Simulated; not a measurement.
# MgF2 (P4_2/mnm): K_Mg, q = 0, part 2 of 2

How does the lattice of MgF2 (P4_2/mnm) respond to K_Mg at charge 0, and which states lie at the filling edge? The model is a cell of 72 host atoms with 1 Mg taken out and 1 K put in.

Plane-wave PAW DFT, PBEsol; relaxation and single points of a defect supercell.

So far: The structure; Relaxation, PBEsol.

### 3. Levels and charges at this geometry

Level of this step: plane-wave PAW DFT, PBEsol; single point of a neutral defect supercell on the structure relaxed with PBEsol; PAW set soft_1.

The relaxed structure is kept and the sampling changed to a 2×2×2 shifted mesh. This run also reports how far each state near the gap is spread, and the spin density at the nuclei.

The sampling is now a 2×2×2 shifted mesh.

Input file q0_M1.point/input.yaml:

```yaml
crystal:
  checkpoint: "../q0_M1.relax.run"
  host: checkpoint
basis:
  ecutwfc: 420
  xc_grid: 2
hamiltonian:
  xc: pbesol
  pseudopotentials: { kind: paw, paw: { folder: soft_1 }, xc_functional: pbe }
kpoints:
  mp_grid: { grid: [2, 2, 2], shift: [0.5, 0.5, 0.5] }
magnetization:
  spin_polarized: true
  initial_magnetization: 1
  spin_locking: { lock_magnetization: hard }
scf:
  occupations: { method: fermi_dirac, width: 0.01 }
  max_iter: 80
output:
  forces: true
  eigenvalues: true
  charged_corrections:
    epsilon: [2.03, 2.03, 2.06]
    static_epsilon: [5.73, 5.73, 4.84]
    defect_position: [0.5, 0.5, 0.666667]
  eigenstates: { localisation: true }
  populations: true
  efg: {}
checkpoint:
  read: "../q0_M1.relax.run"
  write: "../q0_M1.point.run"
  compress: false
  write_wavefunctions: false
  write_every: 100000
```

On the command line:

```console
> dft run input.yaml --threads 4 --pin off --max-ram 15073MiB --backend cpu --events-out ev --progress --plain --runs-dir out
```

Numbers of over 12 decimals in the logs are rounded to 6 here.

The program printed:

```text
[...]
crystal.checkpoint: the structure is that of <dir>, a `relax` run, at its step 7: its result, under pbesol at a charge of 0 e; 72 atoms read, 0 with a starting moment; crystal.structure_sha256 for this input is
[...]
Crystal: 72 atoms, lattice volume = 791.292 Å³
Basis set: ecut = 420 eV, 15483 PW (Γ), exchange–correlation on 128×128×128 points (8 copies of the dense FFT grid, shifted against one another)
Bands: 360, of which v1, the nominal top of the filled ones, is band 288 counted from 1 (287 counted from 0)
Symmetry: 1 space group operations
[...]
k-points: 4 of 8 (time reversal used)
[...]
Stability of the state it starts from, as read at its close in the collinear treatment: not read negative (Ritz values of 1 − χ₀K, real part plus size of imaginary part, from 0.98 to 1.1, by its mixing steps under no symmetry); [...]
Starting moments: Σ|m| = 1 μB on 72 of 72 sites; this step starts from the density that it was given
[...]
iter 1 solved again at ethr=1.14e-4 eV; its pass at ethr=3.10e-3 eV (dr2=6.58e-1 eV) is discarded
SCF iter   1: F=—  HF=-84027.448532 eV  |F-HF|=—  |Δ(HF+E_count)|=         —  Δρ=9.01e-3 (↑2.05e-5 ↓9.01e-3)  dr2=6.45e-1  dr2_m=1.47e-1  M=1.000 μB ∫|m|=1.089 μB  β_m=0.30  ethr=1.14e-4  ⟨swp⟩=4.0  Hψ=15968  notcnv=0
[...]
spin=Collinear: Kerker preconditioning applied to the charge; magnetization (m = ρ↑ − ρ↓) channel mixes plain (no charge-response kernel on spin).
SCF iter   2: F=—  HF=-84027.468070 eV  |F-HF|=—  |Δ(HF+E_count)|=   1.95e-2  Δρ=5.63e-3 (↑1.17e-3 ↓5.63e-3)  dr2=2.63e-1  dr2_m=4.31e-2  M=1.000 μB ∫|m|=1.080 μB  β_m=0.25  ethr=1.12e-4  ⟨swp⟩=2.0  Hψ=4680  notcnv=0
[...]
SCF iter  21: F=-84027.436813 eV  HF=-84027.436813 eV  |F-HF|=2.91e-10  |Δ(HF+E_count)|=  5.82e-11  Δρ=2.39e-7 (↑6.68e-8 ↓2.39e-7)  dr2=4.58e-10  dr2_m=1.28e-10  M=1.000 μB ∫|m|=1.068 μB  ethr=1.00e-12  ⟨swp⟩=2.0  Hψ=4334  notcnv=0
SCF 1 converged in 21 iterations: F = -84027.436813 eV  dr2 = 4.58e-10
[...]
SCF converged after 21 iterations
[...]
Magnetization: 1.0000 μB (288.0000 up, 287.0000 down)
Absolute magnetization: 1.0679 μB (∫|ρ↑−ρ↓|, with the PAW one-centre terms)
[...]
Per-site moments (μB) at R_I (Å): [(-0.000156414, 0.817597), (-6.496321888173978e-5, 0.812992), (0.022027, 0.819277), [... 69 left out ...]
Free energy (F): -84027.436813 eV
[...]
Internal energy: -84027.428811 eV  (E = F + TS)
E sigma→0 (E₀):  -84027.432812 eV
Entropy (-TS):   -0.008003 eV (-0.111 meV/atom)
Fermi energy:    2.234007 (↑ 6.015725, ↓ 2.233971) eV
[...]
--- Forces (eV/Å), atoms counted from 1 ---
  atom   1  Mg    -0.00094493    -0.00265141     0.00022064
  atom   2  Mg     0.00359093     0.00632274     0.01379615
  [... 12 atoms left out ...]
  atom  15  F     -0.01083927     0.01604660     0.00455864
  [... 12 atoms left out ...]
  atom  28  F      0.01660226     0.01482690     0.00449261
  [... 4 atoms left out ...]
  atom  33  F     -0.00629259    -0.00685072    -0.00009704
  atom  34  F     -0.01316573    -0.01282043    -0.00400044
  [... 13 atoms left out ...]
  atom  48  F      0.01182058     0.01412399     0.00418867
  [... 5 atoms left out ...]
  atom  54  F     -0.01708537    -0.01344565    -0.00483400
  [... 1 atom left out ...]
  atom  56  Mg     0.00223436     0.00217746     0.01094464
  [... 5 atoms left out ...]
  atom  62  Mg    -0.00134655    -0.00391601    -0.01122597
  [... 5 atoms left out ...]
  atom  68  K     -0.00067406    -0.00070881     0.00088706
  [... 2 atoms left out ...]
  atom  71  F      0.01004791    -0.01574478    -0.00484975
  [... 1 atom left out ...]
  max |Σ_I F_I| component: 8.77e-6 eV/Å
--- PAW observables at the nuclei: V_zz in 10²¹ V/m², potentials from the cell's mean, atoms counted from 1 ---
  [... 28 lines on atoms farther from the defect left out ...]
  atom  15  F  V_zz =    +3.092248   η = 0.1881   by run symmetry: allowed
            electrostatic potential = -736.174938 V   contact ρ = 3115.317103 e/Å³   contact ρ_s (e/Å³): all electrons +0.015892, valence +0.112937
  [... 24 lines on atoms farther from the defect left out ...]
  atom  28  F  V_zz =    +3.819978   η = 0.4660   by run symmetry: allowed
[...]
atom  33  F  V_zz =    -4.383773   η = 0.3580   by run symmetry: allowed
[...]
atom  34  F  V_zz =    +3.824242   η = 0.4815   by run symmetry: allowed
[...]
atom  48  F  V_zz =    +3.811066   η = 0.4851   by run symmetry: allowed
[...]
atom  54  F  V_zz =    +3.804814   η = 0.4853   by run symmetry: allowed
[...]
atom  56  Mg V_zz =    -0.890176   η = 0.9677   by run symmetry: allowed
[...]
atom  62  Mg V_zz =    -0.890339   η = 0.9665   by run symmetry: allowed
[...]
atom  68  K  V_zz =    +3.018226   η = 0.8020   by run symmetry: allowed
[...]
atom  71  F  V_zz =    +3.103688   η = 0.1437   by run symmetry: allowed
[...]
--- Band table (eV; the first three rows and the last of 8) ---
[...]
[... further k-points left out ...]
--- Löwdin populations: 72 sites ---
  site symbol       q [e]    m [muB]
     0     Mg      8.3439    -0.0004
     1     Mg      8.3437    -0.0002
  [... 12 atoms left out ...]
    14      F      7.7420     0.0573
  [... 12 atoms left out ...]
    27      F      7.7225     0.0843
  [... 4 atoms left out ...]
    32      F      7.7672     0.0077
    33      F      7.7225     0.0844
  [... 13 atoms left out ...]
    47      F      7.7226     0.0841
  [... 5 atoms left out ...]
    53      F      7.7226     0.0841
  [... 1 atom left out ...]
    55     Mg      8.3377    -0.0009
  [... 5 atoms left out ...]
    61     Mg      8.3377    -0.0009
  [... 5 atoms left out ...]
    67      K      8.1767     0.0073
  [... 2 atoms left out ...]
    70      F      7.7423     0.0570
  [... 1 atom left out ...]
  spilling = 0.004214 (of n_electrons = 575.000000)
```

The job ended after 5.3 min (4 threads of AMD EPYC 7R13 (Zen 3), shared host; peak memory 5.4 GiB; 19 min of CPU time).

Under PBEsol at a 2×2×2 shifted mesh the largest force component on this structure is 0.04 eV/Å.

From eigenstates.tsv, first k-point; energies on the run's zero. The participation number counts the atoms that a state is spread over, of 72; bands count from 0.

```csv
spin,band,energy (eV),occupation,participation,largest share on,share
down,281,2.080,1.00,7.3,F71,0.25
down,282,2.107,1.00,14.2,F48,0.13
down,283,2.129,1.00,12.8,F54,0.13
down,284,2.174,1.00,6.2,F15,0.27
down,285,2.183,0.99,11.3,F34,0.18
down,286,2.194,0.98,12.2,F28,0.16
down,287,2.265,0.04,21.9,F28,0.09
down,288,9.875,0.00,69.4,F30,0.02
down,289,11.046,0.00,54.1,F35,0.03
down,290,11.116,0.00,53.6,F3,0.04
down,291,11.233,0.00,54.7,F11,0.04
up,282,2.002,1.00,16.5,F15,0.14
up,283,2.012,1.00,17.2,F71,0.12
up,284,2.069,1.00,11.8,F54,0.16
up,285,2.079,1.00,11.4,F34,0.19
up,286,2.088,1.00,6.1,F15,0.27
up,287,2.167,1.00,32.8,F28,0.06
up,288,9.869,0.00,69.4,F35,0.02
up,289,11.037,0.00,54.1,F35,0.03
up,290,11.108,0.00,53.5,F3,0.04
up,291,11.225,0.00,54.9,F11,0.04
up,292,12.077,0.00,60.4,F3,0.03
```

Valence electrons by atom (Löwdin), nearest atoms first, with the excess over far atoms of the same element, which can also hold differences between inequivalent host sites (the log counts sites from 0):

```csv
atom,distance from the centre (Å),electrons,excess
K68,0.01,8.177,-
F71,2.27,7.742,-0.024
F15,2.28,7.742,-0.024
F48,2.37,7.723,-0.044
F54,2.38,7.723,-0.044
F28,2.38,7.723,-0.044
F34,2.39,7.722,-0.044
Mg62,3.11,8.338,-0.006
```

The largest moments in the atoms' spheres: F34 0.08, F28 0.08, F48 0.08, F54 0.08, F15 0.05, F71 0.05 μB.

Contact couplings A = (2/3) μ0 ge μB gN μN ρs / (2S h), for each element's most abundant magnetic isotope:

```csv
atom,isotope,distance from the centre (Å),contact spin density (e/Å³),A (MHz)
F71,19F,2.27,0.0159,9.9
F15,19F,2.28,0.0159,9.9
F28,19F,2.38,0.0158,9.8
F34,19F,2.39,0.0157,9.8
F54,19F,2.38,0.0157,9.8
F48,19F,2.37,0.0157,9.8
F21,19F,4.76,0.00659,4.1
F47,19F,4.76,0.00639,4.0
F29,19F,4.77,0.00625,3.9
F39,19F,4.77,0.00615,3.8
```

From the caveats of place-levels on the PBEsol run of this state at a 2×2×2 shifted mesh, each cut to its opening words:

- charge 0 (1 μB): its alignment with the host at atomic sites is doubtful: the mean over the far sites moves by +0.0508 eV from their farther parts to their nearer, more than [...]

### 4. What came out

* charge: 0
* total moment: 1.00 μB, locked in the input
* energy gained in the first finished relaxation of this state as set up: 4.13 eV, from the randomly displaced start
* largest displacement from the ideal sites: 0.39 Å
* neighbours of K68: F 2.27, F 2.27, F 2.38, F 2.38, F 2.38, F 2.38 Å
* move of K68 off its site: 0.01 Å
* states at the filling edge: filled in part
* largest moment in an atom's sphere: 0.08 μB on F34; 3 others come within a tenth of that

What this shows: At charge 0 the cell relaxes by 4.13 eV from its start (a figure that depends in part on that start) in its first finished relaxation; after the last one (PBEsol) atoms stand up to 0.39 Å from the ideal sites. place-levels (PBEsol) holds charge 0 at 1 μB, and puts (+1/0) at 0.00 eV (with band filling) and (0/−1) at 0.45 eV above the valence top, with a gap of 6.89 eV. The energy fell by 4.133 eV from the randomly displaced start; against the sites as typed, F28 ends farthest off, by 0.39 Å, once the mean shift is taken out. Under PBEsol at a 2×2×2 shifted mesh, some levels at the filling edge are filled in part, under a smearing of 0.01 eV. Limits: PBEsol makes the gap too small and tends to spread out bound carriers.

[Logs are printed without paths, hosts, clocks, repeated set-up lines and the standing remarks that a program may print on its own settings, such as how far it seeks lower states.]

[Hosts, paths, dates, database ids (printed as entryN), source tags and the programs' standing remarks are cut or masked in the printed files.]

[A defect's name tells the site on which it was built; relaxed atoms can leave that site.]

[For some hosts the program warned that the k-mesh of the response run may be too coarse for force constants and the static dielectric constant; such warnings are not shown here.]
